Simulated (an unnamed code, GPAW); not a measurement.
## Accuracy in the optics of CdBr2 (model structure)

Settings are changed, step by step, from a base run on CdBr2 (model structure). The structure is a model built here, which may or may not match a known phase. The cell is first relaxed with the unnamed code.

Method: DFT, revPBE, plane-wave PAW (GPAW data sets), scalar-relativistic, RPA, optical limit, in GPAW 26.7.0.

## Step 1: Starting point

The cell holds 3 atoms: 1 Cd and 2 Br. Cell: a = 3.998 Å, b = 3.998 Å, c = 30.090 Å, α = 90.0°, β = 90.0°, γ = 60.0°. All I replaced by Br in a single layer of CdI2. Vacuum lies along c. The height across the vacuum is the one that the program set for its solve, not the one typed.

## Step 2: Relaxation

The structure was built or cut out here, so it is relaxed before any spectrum is computed.

This step: DFT, revPBE, plane-wave PAW, default files, scalar-relativistic, relaxation (unnamed code).

Input file input.yaml:

```yaml
crystal:
  lattice:
    - [3.9982879413, 0.0, 0.0]
    - [1.9991439707, 3.4626189288, 0.0]
    - [0.0, 0.0, 19.42214369]
  atoms:
    - { symbol: Cd, position: [0.0, 0.0, 0.5] }
    - { symbol: Br, position: [0.6666666667, 0.6666666667, 0.41904076] }
    - { symbol: Br, position: [0.3333333333, 0.3333333333, 0.58095924] }
  periodic: [true, true, false]
kpoints:
  mp_grid: { grid: [7, 7, 1] }
scf:
  occupations: { method: fermi_dirac, width: 0.05 }
hamiltonian:
  xc: revpbe
output:
  forces: true
  stress: true
relax:
  f_tol: 0.02
  max_steps: 50
  cell: {}
```

Command:

```console
> dft run input.yaml --threads 1 --pin off --max-ram 4096MiB --backend cpu --events-out ev --progress --plain --runs-dir out
```

Numbers of over 12 decimals in the logs are rounded to 6 here.

Output:

```text
[...]
F+E_penalty+E_count = -13838.39134347 eV   max|allowed force component| = 1.417e-3 eV/Å   (the final SCF, on the basis selected at the relaxed cell)
  cell:  # Å, volume = 444.2795 Å³
    - [4.129092, -2.9811832973143956e-11, 0]
    - [2.064546, 3.575898, 0]
    - [0, 0, 30.089608]
  atoms:
    - { symbol: Cd, position: [0, 0, 0.322738] }
    - { symbol: Br, position: [0.666667, 0.666667, 0.270637] }
    - { symbol: Br, position: [0.333333, 0.333333, 0.374839] }
[key lines of the parts left out:]
SCF converged after 6 iterations
Free energy (F): -13838.391343 eV
Fermi energy:    -5.622673 eV
P = ½ c Tr σ = -0.0051 N/m
```

Elapsed: 19 s, on 1 thread of Arm Neoverse V2, shared host; peak memory 0.54 GiB.

With the open boundary the program solves in a cell lengthened to 30.1 Å along the normal; volumes below are of that cell.

The steps of the relaxation:

```tsv
step	energy less that of the first step (eV)	largest force component (eV/Å)	volume (Å³)
1	0.0000	0.2953	416.58
2	-0.0293	0.1864	427.57
3	-0.0442	0.0487	435.38
4	-0.0475	0.0062	443.15
5	-0.0475	0.0013	444.28
6*	-0.0483	0.0014	444.28
```

Relaxation steps marked * repeat the geometry before them on a plane-wave basis chosen anew for their cell, so energy and pressure can jump there.

Forces are held to the 12 operations that the run works with; a distortion that breaks them can't arise in this run.

```tsv
cell as run	before	after	change
a (Å)	3.998	4.129	+3.3 %
b (Å)	3.998	4.129	+3.3 %
```

Final coordinates:

```cif
data_structure
_symmetry_space_group_name_H-M 'P 1'
_symmetry_Int_Tables_number 1
_cell_length_a 4.1291
_cell_length_b 4.1291
_cell_length_c 30.0896
_cell_angle_alpha 90.000
_cell_angle_beta 90.000
_cell_angle_gamma 60.000
_cell_volume 444.28
loop_
_atom_site_label
_atom_site_type_symbol
_atom_site_fract_x
_atom_site_fract_y
_atom_site_fract_z
_atom_site_occupancy
Cd1 Cd 0.00000 0.00000 0.32274 1
Br2 Br 0.66667 0.66667 0.27064 1
Br3 Br 0.33333 0.33333 0.37484 1
```

The relaxation ends with a largest force component of 0.0014 eV/Å.

## Step 3: Ground state

The self-consistent density comes first; it also tells whether there is a gap, which decides the occupations and the need for a Drude term.

This step: DFT, revPBE, plane-wave PAW (GPAW data sets), scalar-relativistic, ground state (GPAW 26.7.0).

The cell differs from the one that the last finished run ended in (c 30.090 → 19.422 Å).

Input file gs.py:

```python
from ase import Atoms
from ase.dft.bandgap import bandgap
from gpaw import GPAW, PW, FermiDirac

atoms = Atoms(['Cd', 'Br', 'Br'],
              cell=[[4.129091754792, 0.000000000000, 0.000000000000],
                    [2.064545877396, 3.575898354207, 0.000000000000],
                    [0.000000000000, 0.000000000000, 19.422143690000]],
              scaled_positions=[[0.000000000000, 0.000000000000, 0.500000000000],
                                [0.666666666667, 0.666666666667, 0.419282802300],
                                [0.333333333333, 0.333333333333, 0.580717197700]],
              pbc=[True, True, False])
atoms.calc = GPAW(mode=PW(450), xc='revPBE', kpts={'size': (6, 6, 1), 'gamma': True},
                  occupations=FermiDirac(0.05), maxiter=150, txt='gs.txt')
print('energy (eV)', atoms.get_potential_energy())
print('Fermi level (eV)', atoms.calc.get_fermi_level())
print('valence electrons', atoms.calc.get_number_of_electrons())
print('gap (eV)', bandgap(atoms.calc, output=None)[0])
print('direct gap (eV)', bandgap(atoms.calc, direct=True, output=None)[0])
atoms.calc.write('gs.gpw')
```

Command:

```console
> OMP_NUM_THREADS=1 python gs.py
```

Output:

```text
__  _  _
 | _ |_)|_||  |
 |__||  | ||/\| - 26.7.0

Versions:
  Python: 3.12.14
  ASE:    3.29.0
  Numpy:  2.5.5
  Scipy:  1.18.1
  Libxc:  7.0.0

Input parameters:
  mode=PW(ecut=450.000000),
  kpts=MonkhorstPack(size=(6, 6, 1), gamma=True),
  maxiter=150,
  occupations=Occupations(name='fermi-dirac', width=0.05, fixmagmom=False),
  xc=XC(name='revPBE')

Diagonalizing LCAO Hamiltonian
Converting LCAO to pw mode

[...]
|         15 |         3.441 |     0.000 |
|         16 |         3.441 |     0.000 |

Gap: 3.232 eV
Transition (v -> c):
  (s=0, k=1, n=12, [0.17, 0.17, 0.00]) -> (s=0, k=0, n=13, [0.00, 0.00, 0.00])
Direct/indirect transitions are different
Direct gap: 3.234 eV
Transition at: (s=0, k=0, n=12, [0.00, 0.00, 0.00])
vacuum-level: 2.671  # V

--- standard output ---
energy (eV) -6.088118
Fermi level (eV) -2.720981
valence electrons 26.0
gap (eV) 3.232128
direct gap (eV) 3.233684
[key lines of the parts left out:]
Converged in 9 steps
Free energy:      -6.088118
dipole moment: (-20.132521, -11.623517, -0.000075)  # |e|*Ang
```

Numbers from this step:

```
energy                 : -6.088 eV
Fermi energy           : -2.721 eV
gap on the k-mesh      : 3.232 eV
direct gap on the mesh : 3.234 eV
electrons              : 26
```

There is a gap, 3.23 eV on this mesh (points off the mesh can give less), so no carriers' term is needed.

## Step 4: Bands for the response

At the fixed density, many empty bands are solved on the mesh of the response, since the spectrum sums over them.

This step: DFT, revPBE, plane-wave PAW (GPAW data sets), scalar-relativistic, bands at fixed density (GPAW 26.7.0).

Input file nscf.py:

```python
from ase.dft.bandgap import bandgap
from gpaw import GPAW, FermiDirac

calc = GPAW('gs.gpw').fixed_density(kpts={'size': (18, 18, 1), 'gamma': True}, nbands=63, convergence={'bands': 57},
                                    occupations=FermiDirac(0.001), txt='nscf.txt')
print('gap (eV)', bandgap(calc, output=None)[0])
print('direct gap (eV)', bandgap(calc, direct=True, output=None)[0])
print('top band over the Fermi level (eV)', min(calc.get_eigenvalues(kpt=k)[56] for k in range(len(calc.get_ibz_k_points()))) - calc.get_fermi_level())
calc.write('full.gpw', mode='all')
```

Command:

```console
> OMP_NUM_THREADS=1 python nscf.py
```

Output:

```text
Diagonalizing LCAO Hamiltonian
Converting LCAO to pw mode
convergence criteria:
- Maximum integral of absolute [eigenst]ate change: 4e-08 eV^2 / valence electron
maximum number of iterations: 150

SCF iterations
|iter     |      energy | eigst |  dens |
|iter:   1||             | +3.59 |       |
|iter:   2||             | +2.18 |       |
|iter:   3||             | +1.18 |       |
[...]
|iter:  12||             | -6.49 |       |
|iter:  13||             | -6.97 |       |
|iter:  14||             | -7.53c|       |
SCF steps: 14
  __  _  _
 | _ |_)|_||  |
 |__||  | ||/\| - 26.7.0

Versions:
  Python: 3.12.14
  ASE:    3.29.0
  Numpy:  2.5.5
  Scipy:  1.18.1
  Libxc:  7.0.0

Input parameters:
  mode=PW(ecut=450.000000),
  convergence={'bands': 57},
  gpts=array([21, 21, 96]),
  kpts=MonkhorstPack(size=(18, 18, 1), gamma=True),
  maxiter=150,
  nbands=63,
  occupations=Occupations(name='fermi-dirac', width=0.001, fixmagmom=False),
  parallel={},
  xc=XC(name='revPBE')

--- standard output ---
gap (eV) 3.228839
direct gap (eV) 3.233684
top band over the Fermi level (eV) 17.879686
```

Read-outs, printed or worked out from the files:

* gap on the k-mesh: 3.229 eV

## Step 5: Dielectric function, RPA

Local fields let the induced charge screen the field inside the cell, which as a rule lowers ε, most along directions where the density is uneven.

This step: DFT, revPBE, plane-wave PAW (GPAW data sets), scalar-relativistic, RPA, optical limit (GPAW 26.7.0).

Input file df.py:

```python
from gpaw.response.df import DielectricFunction

df = DielectricFunction('full.gpw', frequencies={'type': 'nonlinear', 'domega0': 0.03, 'omega2': 8},
                        ecut=50,
                        eta=0.05,
                        nbands=57,
                        truncation='2D',
                        txt='df.txt')
for direction in ['x', 'z']:
    df.get_polarizability(xc='RPA', direction=direction, filename=f'df_{direction}.csv')
```

Command:

```console
> OMP_NUM_THREADS=1 python df.py
```

Output:

```text
Using integrator: PointIntegrator
NonLinearFrequencyDescriptor(from 0.000 to 35.271 eV, 417 points)
Nonperiodic BCs:  [False False  True]
Using integrator: PointIntegrator
NonLinearFrequencyDescriptor(from 0.000 to 35.271 eV, 417 points)
Nonperiodic BCs:  [False False  True]

Calculating chi0 body with:
    Ground state adapter containing:
    Number of spins: 1
    Number of kpoints: 324
    Number of irreducible kpoints: 37
    Number of completely occupied states: 13
    Number of partially occupied states: 13

    Linear response parametrization:
    q_c: [0.0, 0.0, 0.0]
[...]
Calculating chi0 optical extensions with:
    Ground state adapter containing:
    Number of spins: 1
    Number of kpoints: 324
    Number of irreducible kpoints: 37
    Number of completely occupied states: 13
    Number of partially occupied states: 13

    Linear response parametrization:
    Number of frequency points: 417
    Planewave cutoff: 50.0
    Number of bands: 57
    Number of planewaves: 245
    Broadening (eta): 0.05
Integrating chi0 head and wings.

Symmetries of q_c:
    Direct symmetries (Uq -> q): 12
    Indirect symmetries (TUq -> q): 0
In total 12 allowed symmetries.

37 groups of equivalent kpoints. 88.580247% reduction.

Integral kind: spectral function wings
```

Numbers from this step:

- static polarisability along x: 1.421 Å

The absorbance of the free sheet, E ∥ x has structure finer than the step of the table below, so its rows give means over 0.5 eV, whole bins alone (the curve runs from 0 to 17.8 eV). Peaks (eV: height): 5.03: 9.83, 5.32: 7.90, 5.61: 7.85, 6.44: 16.2, 6.82: 9.80, 8.89: 10.0, 10.31: 8.64.

Sum at mesh points, not converged in k; values under the direct gap are tails of Lorentzian lines. Absorbance of the free sheet, E ∥ x against photon energy; means over each step:

photon energy (eV), absorbance of the free sheet, E ∥ x (%) and a bar:
```
      0.5        0.0 
      1.0        0.0 
      1.5        0.0 
      2.0        0.0 
      2.5        0.0 
      3.0        0.1 
      3.5        1.2 ###
      4.0        2.8 #######
      4.5        3.1 ########
      5.0        7.1 ###################
      5.5        6.3 ################
      6.0        7.6 ####################
      6.5       11.5 ##############################
      7.0        6.4 #################
      7.5        5.2 ##############
      8.0        6.4 #################
      8.5        7.0 ##################
      9.0        8.4 ######################
      9.5        6.2 ################
     10.0        7.3 ###################
     10.5        7.2 ###################
     11.0        5.5 ##############
     11.5        5.4 ##############
     12.0        5.8 ###############
     12.5        4.3 ###########
     13.0        4.8 ############
     13.5        4.8 ############
     14.0        4.3 ###########
     14.5        4.3 ###########
     15.0        5.0 #############
     15.5        5.0 #############
     16.0        3.5 #########
     16.5        2.9 ########
     17.0        2.4 ######
     17.5        2.9 ########
```

## Step 6: Scissors of 2 eV

The gap is opened by hand; the transitions move up and the static response falls.

Edit df.py of step 5 so:

```diff
@@ -7,4 +7,5 @@
                         truncation='2D',
+                        eshift=2,
                         txt='df.txt')
-for direction in ['x', 'z']:
+for direction in ['x']:
     df.get_polarizability(xc='RPA', direction=direction, filename=f'df_{direction}.csv')
```

Command:

```console
> OMP_NUM_THREADS=1 python df.py
```

Output:

```text
Using integrator: PointIntegrator
NonLinearFrequencyDescriptor(from 0.000 to 35.271 eV, 417 points)
Nonperiodic BCs:  [False False  True]
Using integrator: PointIntegrator
NonLinearFrequencyDescriptor(from 0.000 to 35.271 eV, 417 points)
Nonperiodic BCs:  [False False  True]

Calculating chi0 body with:
    Ground state adapter containing:
    Number of spins: 1
    Number of kpoints: 324
    Number of irreducible kpoints: 37
    Number of completely occupied states: 13
    Number of partially occupied states: 13

    Linear response parametrization:
    q_c: [0.0, 0.0, 0.0]
[...]
Calculating chi0 optical extensions with:
    Ground state adapter containing:
    Number of spins: 1
    Number of kpoints: 324
    Number of irreducible kpoints: 37
    Number of completely occupied states: 13
    Number of partially occupied states: 13

    Linear response parametrization:
    Number of frequency points: 417
    Planewave cutoff: 50.0
    Number of bands: 57
    Number of planewaves: 245
    Broadening (eta): 0.05
Integrating chi0 head and wings.

Symmetries of q_c:
    Direct symmetries (Uq -> q): 12
    Indirect symmetries (TUq -> q): 0
In total 12 allowed symmetries.

37 groups of equivalent kpoints. 88.580247% reduction.

Integral kind: spectral function wings
```

Numbers from this step:

| Item | Value |
| --- | --- |
| static polarisability along x | 1.114 Å |

The absorbance of the free sheet has structure finer than the step of the table below, so its rows give means over 0.5 eV, whole bins alone (the curve runs from 0 to 17.8 eV). Peaks (eV: height): base run 5.03: 9.83, 5.32: 7.90, 5.61: 7.85, 6.44: 16.2, 6.82: 9.80, 8.89: 10.0, 10.31: 8.64; scissors of 2 eV 7.04: 13.3, 7.32: 10.6, 7.61: 10.2, 8.45: 20.2, 8.83: 12.3, 10.95: 12.0, 12.34: 10.4.

The runs together. Table of absorbance of the free sheet by photon energy; means over each step:

```tsv
photon energy (eV)	base run (%)	scissors of 2 eV (%)
0.5	6.6e-4	2.6e-4
1.0	0.00267	1.0e-3
1.5	0.00665	0.00233
2.0	0.0141	0.00441
2.5	0.0299	0.00755
3.0	0.0834	0.0123
3.5	1.18	0.0198
4.0	2.83	0.0325
4.5	3.14	0.0578
5.0	7.15	0.143
5.5	6.29	1.82
6.0	7.57	4.21
6.5	11.5	4.49
7.0	6.40	9.73
7.5	5.21	8.45
8.0	6.37	9.86
8.5	7.02	14.6
9.0	8.42	8.12
9.5	6.15	6.55
10.0	7.31	7.88
10.5	7.22	8.62
11.0	5.51	10.2
11.5	5.44	7.43
12.0	5.83	8.74
12.5	4.34	8.60
13.0	4.78	6.54
13.5	4.76	6.42
14.0	4.33	6.85
14.5	4.32	5.12
15.0	5.04	5.56
15.5	5.04	5.53
16.0	3.50	5.01
16.5	2.91	4.96
17.0	2.40	5.76
17.5	2.88	5.70
```

The static polarisability goes from 1.42 to 1.11 Å.

## Step 7: Broadening, 0.02 eV

The broadening is typed; it stands in for lifetimes and for the finite mesh, and it sets peak heights.

Edit df.py of step 6 so:

```diff
@@ -4,6 +4,5 @@
                         ecut=50,
-                        eta=0.05,
+                        eta=0.02,
                         nbands=57,
                         truncation='2D',
-                        eshift=2,
                         txt='df.txt')
```

Command:

```console
> OMP_NUM_THREADS=1 python df.py
```

Output:

```text
Using integrator: PointIntegrator
NonLinearFrequencyDescriptor(from 0.000 to 35.271 eV, 417 points)
Nonperiodic BCs:  [False False  True]
Using integrator: PointIntegrator
NonLinearFrequencyDescriptor(from 0.000 to 35.271 eV, 417 points)
Nonperiodic BCs:  [False False  True]

Calculating chi0 body with:
    Ground state adapter containing:
    Number of spins: 1
    Number of kpoints: 324
    Number of irreducible kpoints: 37
    Number of completely occupied states: 13
    Number of partially occupied states: 13

    Linear response parametrization:
    q_c: [0.0, 0.0, 0.0]
[...]
Calculating chi0 optical extensions with:
    Ground state adapter containing:
    Number of spins: 1
    Number of kpoints: 324
    Number of irreducible kpoints: 37
    Number of completely occupied states: 13
    Number of partially occupied states: 13

    Linear response parametrization:
    Number of frequency points: 417
    Planewave cutoff: 50.0
    Number of bands: 57
    Number of planewaves: 245
    Broadening (eta): 0.02
Integrating chi0 head and wings.

Symmetries of q_c:
    Direct symmetries (Uq -> q): 12
    Indirect symmetries (TUq -> q): 0
In total 12 allowed symmetries.

37 groups of equivalent kpoints. 88.580247% reduction.

Integral kind: spectral function wings
```

Read-outs, printed or worked out from the files:

| Property | Result |
| --- | --- |
| static polarisability along x | 1.421 Å |

The absorbance of the free sheet has structure finer than the step of the table below, so its rows give means over 0.5 eV, whole bins alone (the curve runs from 0 to 17.8 eV). Peaks (eV: height): base run 5.03: 9.83, 5.32: 7.90, 5.61: 7.85, 6.44: 16.2, 6.82: 9.80, 8.89: 10.0, 10.31: 8.64; broadening, 0.02 eV 5.03: 11.2, 5.32: 9.53, 5.61: 9.82, 6.23: 15.4, 6.44: 19.0, 6.87: 10.9, 8.96: 10.6.

The runs together. Absorbance of the free sheet against photon energy; means over each step:

```tsv
photon energy (eV)	base run (%)	broadening, 0.02 eV (%)
0.5	6.6e-4	2.7e-4
1.0	0.00267	0.00107
1.5	0.00665	0.00266
2.0	0.0141	0.00566
2.5	0.0299	0.0120
3.0	0.0834	0.0345
3.5	1.18	1.20
4.0	2.83	2.82
4.5	3.14	3.05
5.0	7.15	7.30
5.5	6.29	6.29
6.0	7.57	7.44
6.5	11.5	11.6
7.0	6.40	6.32
7.5	5.21	5.15
8.0	6.37	6.38
8.5	7.02	6.94
9.0	8.42	8.63
9.5	6.15	6.07
10.0	7.31	7.31
10.5	7.22	7.31
11.0	5.51	5.46
11.5	5.44	5.39
12.0	5.83	5.90
12.5	4.34	4.23
13.0	4.78	4.78
13.5	4.76	4.77
14.0	4.33	4.32
14.5	4.32	4.28
15.0	5.04	5.04
15.5	5.04	5.12
16.0	3.50	3.45
16.5	2.91	2.87
17.0	2.40	2.31
17.5	2.88	2.87
```

The static polarisability stays at 1.42 Å.

(Part 1 of 2 ends here.)

[Machine, clock and banner lines and Python warnings are left out of the logs.]

[Logs are printed without paths, hosts, clocks, repeated set-up lines and the standing remarks that a program may print on its own settings, such as how far it seeks lower states.]

[Hosts, paths, dates, database ids (printed as entryN), source tags and the programs' standing remarks are cut or masked in the printed files.]
